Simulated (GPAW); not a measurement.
**SnO2 (Cassiterite): what the settings do to the optical spectrum**

How far do the settings move the optical read-outs of SnO2 (Cassiterite)?

Main program and level: GPAW 26.7.0; DFT, LDA, plane-wave PAW (GPAW data sets), scalar-relativistic, RPA, optical limit.

**1. Set-up**

The structure is tetragonal, space group P4_2/mnm (No. 136). Conventional cell: a = 4.738 Å, b = 4.738 Å, c = 3.187 Å, α = 90.00°, β = 90.00°, γ = 90.00°. Sn has 6 O at 2.05 to 2.06 Å nearest. Nearest to O lie 3 Sn at 2.05 to 2.06 Å. Farther neighbours and most contacts between anions are not listed.

Structure file:

```xyz
6
Lattice="4.7380 0.0000 0.0000 0.0000 4.7380 0.0000 0.0000 0.0000 3.1865" Properties=species:S:1:pos:R:3 pbc="T T T"
Sn    2.3690    2.3690    1.5933
Sn    0.0000    0.0000    0.0000
O     3.8240    0.9140    1.5933
O     3.2830    3.2830    0.0000
O     0.9140    3.8240    1.5933
O     1.4550    1.4550    0.0000
```

**2. Bands for the response**

At the fixed density, many empty bands are solved on the mesh of the response, since the spectrum sums over them.

This step: DFT, LDA, plane-wave PAW (GPAW data sets), scalar-relativistic, bands at fixed density (GPAW 26.7.0).

The input, nscf.py:

```python
from ase.dft.bandgap import bandgap
from gpaw import GPAW, FermiDirac

calc = GPAW('gs.gpw').fixed_density(kpts={'size': (7, 7, 9), 'gamma': True}, nbands=84, convergence={'bands': 78},
                                    occupations=FermiDirac(0.001), txt='nscf.txt')
print('gap (eV)', bandgap(calc, output=None)[0])
print('direct gap (eV)', bandgap(calc, direct=True, output=None)[0])
print('top band over the Fermi level (eV)', min(calc.get_eigenvalues(kpt=k)[77] for k in range(len(calc.get_ibz_k_points()))) - calc.get_fermi_level())
calc.write('full.gpw', mode='all')
```

Launch:

```console
OMP_NUM_THREADS=1 python nscf.py
```

Numbers of over 12 decimals in the logs are rounded to 6 here.

Output:

```text
Diagonalizing LCAO Hamiltonian
Converting LCAO to pw mode
convergence criteria:
- Maximum integral of absolute [eigenst]ate change: 4e-08 eV^2 / valence electron
maximum number of iterations: 150

SCF iterations
|iter     |      energy | eigst |  dens |
|iter:   1||             | +3.52 |       |
|iter:   2||             | +2.34 |       |
|iter:   3||             | +1.41 |       |
[...]
|iter:  16||             | -7.02 |       |
|iter:  17||             | -7.38 |       |
|iter:  18||             | -7.69c|       |
SCF steps: 18
  __  _  _
 | _ |_)|_||  |
 |__||  | ||/\| - 26.7.0

Versions:
  Python: 3.12.14
  ASE:    3.29.0
  Numpy:  2.5.5
  Scipy:  1.18.1
  Libxc:  7.0.0

Input parameters:
  mode=PW(ecut=500.0),
  convergence={'bands': 78},
  gpts=array([25, 25, 18]),
  kpts=MonkhorstPack(size=(7, 7, 9), gamma=True),
  maxiter=150,
  nbands=84,
  occupations=Occupations(name='fermi-dirac', width=0.001, fixmagmom=False),
  parallel={},
  xc=XC(name='LDA')

--- standard output ---
gap (eV) 1.132899
direct gap (eV) 1.132899
top band over the Fermi level (eV) 39.826417
```

Run time: 6.3 min. Hardware: 1 thread of Arm Neoverse V1, shared host; peak memory 0.39 GiB.

Numbers from this step:

```
gap on the k-mesh      : 1.133 eV
direct gap on the mesh : 1.133 eV
```

**3. Dielectric function, RPA**

Transitions between filled and empty bands, summed over the zone, give the optical response, so mesh, band count and broadening shape it.

The induced potential is part of this response.

This step: DFT, LDA, plane-wave PAW (GPAW data sets), scalar-relativistic, RPA, optical limit (GPAW 26.7.0).

The input, df.py:

```python
from gpaw.response.df import DielectricFunction

df = DielectricFunction('full.gpw', frequencies={'type': 'nonlinear', 'domega0': 0.03, 'omega2': 8},
                        ecut=50,
                        eta=0.15,
                        nbands=78,
                        txt='df.txt')
for direction in ['x', 'z']:
    df.get_dielectric_function(xc='RPA', direction=direction, filename=f'df_{direction}.csv')
```

Launch:

```console
OMP_NUM_THREADS=1 python df.py
```

Output:

```text
Using integrator: PointIntegrator
NonLinearFrequencyDescriptor(from 0.000 to 64.819 eV, 497 points)
Nonperiodic BCs:  [False False False]
Using integrator: PointIntegrator
NonLinearFrequencyDescriptor(from 0.000 to 64.819 eV, 497 points)
Nonperiodic BCs:  [False False False]

Calculating chi0 body with:
    Ground state adapter containing:
    Number of spins: 1
    Number of kpoints: 441
    Number of irreducible kpoints: 80
    Number of completely occupied states: 26
    Number of partially occupied states: 26

    Linear response parametrization:
    q_c: [0.0, 0.0, 0.0]
[...]
Calculating chi0 optical extensions with:
    Ground state adapter containing:
    Number of spins: 1
    Number of kpoints: 441
    Number of irreducible kpoints: 80
    Number of completely occupied states: 26
    Number of partially occupied states: 26

    Linear response parametrization:
    Number of frequency points: 497
    Planewave cutoff: 50.0
    Number of bands: 78
    Number of planewaves: 63
    Broadening (eta): 0.15
Integrating chi0 head and wings.

Symmetries of q_c:
    Direct symmetries (Uq -> q): 8
    Indirect symmetries (TUq -> q): 0
In total 8 allowed symmetries.

80 groups of equivalent kpoints. 81.859410% reduction.

Integral kind: spectral function wings
```

Elapsed: 53 s, on 1 thread; peak memory 0.32 GiB.

Numbers from this step:

* electronic dielectric constant ε∞, mean over x, y and z (by symmetry where fewer were run): 4.444

Sum at mesh points, not converged in k; values under the direct gap are tails of Lorentzian lines. The Im ε by photon energy; read off at these points:

```
photon energy (eV)   E ∥ x   E ∥ z
              0.00       0       0
              0.50  0.0182  0.0114
              1.00  0.0451  0.0245
              1.50   0.125  0.0418
              2.00   0.637  0.0706
              2.50   0.962   0.150
              3.00    1.36   0.546
              3.50    1.16   0.790
              4.00    1.17    1.61
              4.50    1.57    1.99
              5.00    1.72    1.85
              5.50    1.63    2.70
              6.00    3.00    3.02
              6.50    3.50    3.94
              6.82    4.16    3.48
              7.00    3.82    3.51
              7.50    2.94    5.48
              8.00    2.63    6.87
              8.50    2.83    7.15
              8.70    3.64    7.94
              8.77    3.80    7.78
              9.00    3.35    5.93
              9.50    4.07    4.31
              9.62    4.20    4.63
             10.00    3.62    4.14
             10.50    3.29    3.30
             11.00    2.41    2.41
             11.40    2.91    2.53
             11.50    2.79    2.40
             12.00    2.09    1.75
             12.50    2.42    2.05
             13.00    2.78    2.45
             13.50    3.12    3.07
```

The most distinct maxima of the Im ε (E ∥ x) lie at 6.82, 9.62 and 11.40 eV, the highest at 9.62 eV. 

**4. Scissors of 0.4 eV**

A scissors shift moves all empty bands up rigidly, as a cheap stand-in for the quasiparticle correction.

df.py: that of step 3 with these lines changed.

```diff
@@ -6,2 +6,3 @@
                         nbands=78,
+                        eshift=0.4,
                         txt='df.txt')
```

Launch:

```console
OMP_NUM_THREADS=1 python df.py
```

Output:

```text
Using integrator: PointIntegrator
NonLinearFrequencyDescriptor(from 0.000 to 64.819 eV, 497 points)
Nonperiodic BCs:  [False False False]
Using integrator: PointIntegrator
NonLinearFrequencyDescriptor(from 0.000 to 64.819 eV, 497 points)
Nonperiodic BCs:  [False False False]

Calculating chi0 body with:
    Ground state adapter containing:
    Number of spins: 1
    Number of kpoints: 441
    Number of irreducible kpoints: 80
    Number of completely occupied states: 26
    Number of partially occupied states: 26

    Linear response parametrization:
    q_c: [0.0, 0.0, 0.0]
[...]
Calculating chi0 optical extensions with:
    Ground state adapter containing:
    Number of spins: 1
    Number of kpoints: 441
    Number of irreducible kpoints: 80
    Number of completely occupied states: 26
    Number of partially occupied states: 26

    Linear response parametrization:
    Number of frequency points: 497
    Planewave cutoff: 50.0
    Number of bands: 78
    Number of planewaves: 63
    Broadening (eta): 0.15
Integrating chi0 head and wings.

Symmetries of q_c:
    Direct symmetries (Uq -> q): 8
    Indirect symmetries (TUq -> q): 0
In total 8 allowed symmetries.

80 groups of equivalent kpoints. 81.859410% reduction.

Integral kind: spectral function wings
```

It took 54 s on 1 thread; peak memory 0.32 GiB.

This step gave:

```
electronic dielectric constant ε∞, mean over x, y and z (by symmetry where fewer were run) : 4.264
main peak of Im epsilon, first axis                                                        : 10.01 eV
```

The runs together, line E ∥ x. Im ε, E ∥ x against photon energy; read off at these points:

```
photon energy (eV)  base run  scissors of 0.4 eV
              0.00         0                   0
              0.50    0.0182              0.0127
              1.00    0.0451              0.0291
              1.50     0.125              0.0585
              2.00     0.637               0.176
              2.50     0.962               0.481
              3.00      1.36               0.957
              3.50      1.16                1.29
              4.00      1.17                1.10
              4.50      1.57                1.26
              5.00      1.72                1.57
              5.50      1.63                1.62
              6.00      3.00                1.97
              6.50      3.50                2.92
              6.82      4.16                3.25
              7.00      3.82                3.85
              7.21      3.27                4.16
              7.50      2.94                3.61
              8.00      2.63                2.59
              8.50      2.83                2.58
              8.77      3.80                2.62
              9.00      3.35                3.20
              9.50      4.07                3.37
              9.62      4.20                3.65
             10.00      3.62                4.18
             10.50      3.29                3.47
             11.00      2.41                3.07
             11.40      2.91                2.41
             11.50      2.79                2.44
             12.00      2.09                2.56
             12.50      2.42                2.03
             13.00      2.78                2.40
             13.50      3.12                2.80
```

ε∞ goes from 4.44 to 4.26, at about the same cost with the bands' step included (this step alone took 54 s, against 53 s).

The most distinct maxima of the Im ε, E ∥ x (base run) lie at 6.82, 9.62 and 11.40 eV, the highest at 9.62 eV. 

**5. Scissors of 0.8 eV**

df.py: that of step 4 with these lines changed.

```diff
@@ -6,3 +6,3 @@
                         nbands=78,
-                        eshift=0.4,
+                        eshift=0.8,
                         txt='df.txt')
```

Launch:

```console
OMP_NUM_THREADS=1 python df.py
```

Output:

```text
Using integrator: PointIntegrator
NonLinearFrequencyDescriptor(from 0.000 to 64.819 eV, 497 points)
Nonperiodic BCs:  [False False False]
Using integrator: PointIntegrator
NonLinearFrequencyDescriptor(from 0.000 to 64.819 eV, 497 points)
Nonperiodic BCs:  [False False False]

Calculating chi0 body with:
    Ground state adapter containing:
    Number of spins: 1
    Number of kpoints: 441
    Number of irreducible kpoints: 80
    Number of completely occupied states: 26
    Number of partially occupied states: 26

    Linear response parametrization:
    q_c: [0.0, 0.0, 0.0]
[...]
Calculating chi0 optical extensions with:
    Ground state adapter containing:
    Number of spins: 1
    Number of kpoints: 441
    Number of irreducible kpoints: 80
    Number of completely occupied states: 26
    Number of partially occupied states: 26

    Linear response parametrization:
    Number of frequency points: 497
    Planewave cutoff: 50.0
    Number of bands: 78
    Number of planewaves: 63
    Broadening (eta): 0.15
Integrating chi0 head and wings.

Symmetries of q_c:
    Direct symmetries (Uq -> q): 8
    Indirect symmetries (TUq -> q): 0
In total 8 allowed symmetries.

80 groups of equivalent kpoints. 81.859410% reduction.

Integral kind: spectral function wings
```

The job ended after 55 s (1 thread; peak memory 0.32 GiB).

Read-outs, printed or worked out from the files:

* electronic dielectric constant ε∞, mean over x, y and z (by symmetry where fewer were run): 4.107
* main peak of Im epsilon, first axis: 10.41 eV

The runs together, line E ∥ x. The Im ε, E ∥ x by photon energy; read off at these points:

```
photon energy (eV)  base run  scissors of 0.8 eV
              0.00         0                   0
              0.50    0.0182             0.00954
              1.00    0.0451              0.0209
              1.50     0.125              0.0375
              2.00     0.637              0.0721
              2.50     0.962               0.266
              3.00      1.36               0.459
              3.50      1.16                1.04
              4.00      1.17                1.26
              4.50      1.57                1.27
              5.00      1.72                1.25
              5.50      1.63                1.53
              6.00      3.00                1.54
              6.50      3.50                2.37
              6.82      4.16                2.99
              7.00      3.82                2.95
              7.50      2.94                4.06
              7.61      2.54                4.16
              8.00      2.63                3.30
              8.50      2.83                2.31
              8.77      3.80                2.61
              9.00      3.35                2.48
              9.50      4.07                3.64
              9.62      4.20                3.79
             10.00      3.62                3.60
             10.50      3.29                4.10
             11.00      2.41                3.37
             11.40      2.91                3.08
             11.50      2.79                2.84
             12.00      2.09                2.64
             12.50      2.42                2.35
             13.00      2.78                2.13
             13.50      3.12                2.44
```

ε∞ goes from 4.44 to 4.11, at about the same cost with the bands' step included (this step alone took 55 s, against 53 s).

**6. Scissors of 1.2 eV**

df.py: that of step 5 with these lines changed.

```diff
@@ -6,3 +6,3 @@
                         nbands=78,
-                        eshift=0.8,
+                        eshift=1.2,
                         txt='df.txt')
```

Launch:

```console
OMP_NUM_THREADS=1 python df.py
```

Output:

```text
Using integrator: PointIntegrator
NonLinearFrequencyDescriptor(from 0.000 to 64.819 eV, 497 points)
Nonperiodic BCs:  [False False False]
Using integrator: PointIntegrator
NonLinearFrequencyDescriptor(from 0.000 to 64.819 eV, 497 points)
Nonperiodic BCs:  [False False False]

Calculating chi0 body with:
    Ground state adapter containing:
    Number of spins: 1
    Number of kpoints: 441
    Number of irreducible kpoints: 80
    Number of completely occupied states: 26
    Number of partially occupied states: 26

    Linear response parametrization:
    q_c: [0.0, 0.0, 0.0]
[...]
Calculating chi0 optical extensions with:
    Ground state adapter containing:
    Number of spins: 1
    Number of kpoints: 441
    Number of irreducible kpoints: 80
    Number of completely occupied states: 26
    Number of partially occupied states: 26

    Linear response parametrization:
    Number of frequency points: 497
    Planewave cutoff: 50.0
    Number of bands: 78
    Number of planewaves: 63
    Broadening (eta): 0.15
Integrating chi0 head and wings.

Symmetries of q_c:
    Direct symmetries (Uq -> q): 8
    Indirect symmetries (TUq -> q): 0
In total 8 allowed symmetries.

80 groups of equivalent kpoints. 81.859410% reduction.

Integral kind: spectral function wings
```

Wall time 54 s (1 thread); peak memory 0.32 GiB.

Numbers from this step:

- electronic dielectric constant ε∞, mean over x, y and z (by symmetry where fewer were run): 3.969
- main peak of Im epsilon, first axis: 10.81 eV

The runs together, line E ∥ x. Im ε, E ∥ x against photon energy; read off at these points:

```
photon energy (eV)  base run  scissors of 1.2 eV
              0.00         0                   0
              0.50    0.0182             0.00746
              1.00    0.0451              0.0159
              1.50     0.125              0.0271
              2.00     0.637              0.0450
              2.50     0.962              0.0878
              3.00      1.36               0.440
              3.50      1.16               0.583
              4.00      1.17                1.11
              4.50      1.57                1.34
              5.00      1.72                1.32
              5.50      1.63                1.30
              6.00      3.00                1.52
              6.50      3.50                1.49
              6.82      4.16                2.05
              7.00      3.82                2.70
              7.50      2.94                3.06
              8.00      2.63                4.15
              8.50      2.83                3.05
              8.77      3.80                2.71
              9.00      3.35                2.34
              9.50      4.07                2.53
              9.62      4.20                2.70
             10.00      3.62                3.78
             10.50      3.29                3.80
             10.81      2.67                4.21
             11.00      2.41                3.88
             11.40      2.91                3.36
             11.50      2.79                3.35
             12.00      2.09                2.69
             12.50      2.42                2.85
             13.00      2.78                2.26
             13.50      3.12                2.27
```

ε∞ goes from 4.44 to 3.97, at about the same cost with the bands' step included (this step alone took 54 s, against 53 s).

**7. Scissors of 1.6 eV**

The gap is opened by hand; the transitions move up and the static response falls.

df.py: that of step 6 with these lines changed.

```diff
@@ -6,3 +6,3 @@
                         nbands=78,
-                        eshift=1.2,
+                        eshift=1.6,
                         txt='df.txt')
```

Launch:

```console
OMP_NUM_THREADS=1 python df.py
```

Output:

```text
Using integrator: PointIntegrator
NonLinearFrequencyDescriptor(from 0.000 to 64.819 eV, 497 points)
Nonperiodic BCs:  [False False False]
Using integrator: PointIntegrator
NonLinearFrequencyDescriptor(from 0.000 to 64.819 eV, 497 points)
Nonperiodic BCs:  [False False False]

Calculating chi0 body with:
    Ground state adapter containing:
    Number of spins: 1
    Number of kpoints: 441
    Number of irreducible kpoints: 80
    Number of completely occupied states: 26
    Number of partially occupied states: 26

    Linear response parametrization:
    q_c: [0.0, 0.0, 0.0]
[...]
Calculating chi0 optical extensions with:
    Ground state adapter containing:
    Number of spins: 1
    Number of kpoints: 441
    Number of irreducible kpoints: 80
    Number of completely occupied states: 26
    Number of partially occupied states: 26

    Linear response parametrization:
    Number of frequency points: 497
    Planewave cutoff: 50.0
    Number of bands: 78
    Number of planewaves: 63
    Broadening (eta): 0.15
Integrating chi0 head and wings.

Symmetries of q_c:
    Direct symmetries (Uq -> q): 8
    Indirect symmetries (TUq -> q): 0
In total 8 allowed symmetries.

80 groups of equivalent kpoints. 81.859410% reduction.

Integral kind: spectral function wings
```

The job ended after 54 s (1 thread; peak memory 0.32 GiB).

Numbers from this step:

- electronic dielectric constant ε∞, mean over x, y and z (by symmetry where fewer were run): 3.845
- main peak of Im epsilon, first axis: 11.21 eV

(Part 1 of 2 ends here.)

[Machine, clock and banner lines and Python warnings are left out of the logs.]

[Logs are printed without paths, hosts, clocks, repeated set-up lines and the standing remarks that a program may print on its own settings, such as how far it seeks lower states.]

[Hosts, paths, dates, database ids (printed as entryN), source tags and the programs' standing remarks are cut or masked in the printed files.]
